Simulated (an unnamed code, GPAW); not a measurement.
# Cost against accuracy in the optics of TiAg2P2 (model structure), part 2 of 2

Aim: to see which settings the spectrum of TiAg2P2 (model structure) depends on, and what each costs. The cell was made here by substitution or stacking, whether or not such a phase is known. It was built so: All Cu replaced by Ag and Zr replaced by Ti in the P-3m1 structure of ZrCu2P2. The cell is first relaxed with the unnamed code.

GPAW 26.7.0; DFT, LDA, plane-wave PAW (GPAW data sets), scalar-relativistic, RPA, optical limit.

So far. Step 3 (Ground state): There are states at the Fermi level within the smearing, so the occupations stay smeared and the carriers get a Drude term. Step 6 (Fewer bands): The Im ε (base run) has its highest peak at 0.845 eV.

## 8. Local-field cutoff, 20 eV (continued)

The Im ε has structure finer than the step of the table below, so its rows give means over 0.5 eV, whole bins alone (the curve runs from 0.305 to 19.0 eV). Peaks (eV: height): base run 0.49: 34.2, 3.38: 17.7; local-field cutoff, 20 eV 0.49: 34.2, 3.38: 18.0.

The runs together. Table of Im ε by photon energy; means over each step:

```
photon energy (eV)  base run  local-field cutoff, 20 eV
               1.0      19.9                       19.9
               1.5      15.3                       15.2
               2.0      13.3                       13.4
               2.5      11.9                       12.1
               3.0      15.2                       15.5
               3.5      17.2                       17.5
               4.0      13.4                       13.4
               4.5      10.3                       10.2
               5.0      8.49                       8.41
               5.5      7.61                       7.46
               6.0      5.68                       5.53
               6.5      4.78                       4.67
               7.0      4.32                       4.28
               7.5      4.11                       4.17
               8.0      3.78                       3.86
               8.5      3.30                       3.36
               9.0      2.82                       2.89
               9.5      2.60                       2.70
              10.0      2.31                       2.42
              10.5      2.17                       2.28
              11.0      1.93                       1.99
              11.5      1.80                       1.89
              12.0      1.79                       1.90
              12.5      1.73                       1.84
              13.0      1.56                       1.66
              13.5      1.40                       1.51
              14.0      1.19                       1.27
              14.5      1.03                       1.11
              15.0     0.971                       1.06
              15.5     0.972                       1.05
              16.0     0.856                      0.937
              16.5     0.796                      0.867
              17.0     0.752                      0.786
              17.5     0.680                      0.690
              18.0     0.640                      0.625
              18.5     0.594                      0.564
```

## 9. Coarser mesh, 6×6×4

The spectrum is a sum over the zone, so the mesh is the first thing to converge.

This step: DFT, LDA, plane-wave PAW (GPAW data sets), scalar-relativistic, bands at fixed density (GPAW 26.7.0).

File nscf.py:

```python
from ase.dft.bandgap import bandgap
from gpaw import GPAW, FermiDirac

calc = GPAW('gs.gpw').fixed_density(kpts={'size': (6, 6, 4), 'gamma': True}, nbands=62, convergence={'bands': 56},
                                    occupations=FermiDirac(0.05), txt='nscf.txt')
print('gap (eV)', bandgap(calc, output=None)[0])
print('direct gap (eV)', bandgap(calc, direct=True, output=None)[0])
print('top band over the Fermi level (eV)', min(calc.get_eigenvalues(kpt=k)[55] for k in range(len(calc.get_ibz_k_points()))) - calc.get_fermi_level())
calc.write('full.gpw', mode='all')
```

Launch:

```
> OMP_NUM_THREADS=1 python nscf.py
```

## 10. Dielectric function on the coarser mesh, 6×6×4

A change of the response mesh tests the sum over the zone.

This step: DFT, LDA, plane-wave PAW (GPAW data sets), scalar-relativistic, RPA, optical limit (GPAW 26.7.0).

File df.py:

```python
from gpaw.response.df import DielectricFunction

df = DielectricFunction('full.gpw', frequencies={'type': 'nonlinear', 'domega0': 0.03, 'omega2': 8},
                        ecut=50,
                        eta=0.2,
                        nbands=56,
                        rate=0.03,
                        txt='df.txt')
for direction in ['x']:
    df.get_dielectric_function(xc='RPA', direction=direction, filename=f'df_{direction}.csv')
```

Launch:

```
> OMP_NUM_THREADS=1 python df.py
```

The sum runs over mesh points 0.32 Å⁻¹ apart with no interpolation, so peaks are partly noise of the mesh, and the Drude plasma energy, a sum over the Fermi surface, isn't converged.

The runs together. Im ε against photon energy; read off at these points:

```
photon energy (eV)  base run  dielectric function on the coarser mesh, 6×6×4
               0.7      32.3                                            38.9
               0.8      34.5                                            39.6
               1.0      31.8                                            35.2
               2.0      22.6                                            21.9
               3.0      15.7                                            15.9
               4.0      7.25                                            7.26
               5.0      6.15                                            6.08
               6.0      5.75                                            6.01
               7.0      5.98                                            6.14
               8.0      5.20                                            5.40
               9.0      3.26                                            3.42
              10.0      2.48                                            2.45
              11.0      1.97                                            1.78
              12.0      1.60                                            1.78
              13.0      1.37                                            1.35
              14.0      1.16                                            1.19
              15.0     0.941                                           0.943
              16.0     0.794                                           0.817
              17.0     0.715                                           0.686
              18.0     0.566                                           0.580
```

## 11. Results

**Reading.** The carriers' damping of 0.03 eV is typed, not computed; it shapes the response at the lowest energies. The curves end at 19 eV, about where the summed bands run out. In this version of GPAW the matrix elements of the optical limit are incomplete, which can lower ε − 1 by up to a tenth where first-row anions or d states rule, and shift it by more in d metals. GPAW's carrier term has the form −ωp²/(ω + i·rate)², which damps like twice the rate and fails at low energy, so the curves leave the lowest energies out. In the base run the sum runs over mesh points 0.19 Å⁻¹ apart with no interpolation, so peaks are partly noise of the mesh, and the Drude plasma energy, a sum over the Fermi surface, isn't converged. Besides steps told in other documents, this task had 1 step that the program refused or didn't finish; those not told in a step above aren't shown.

[Machine, clock and banner lines and Python warnings are left out of the logs.]

[Logs are printed without paths, hosts, clocks, repeated set-up lines and the standing remarks that a program may print on its own settings, such as how far it seeks lower states.]

[Hosts, paths, dates, database ids (printed as entryN), source tags and the programs' standing remarks are cut or masked in the printed files.]
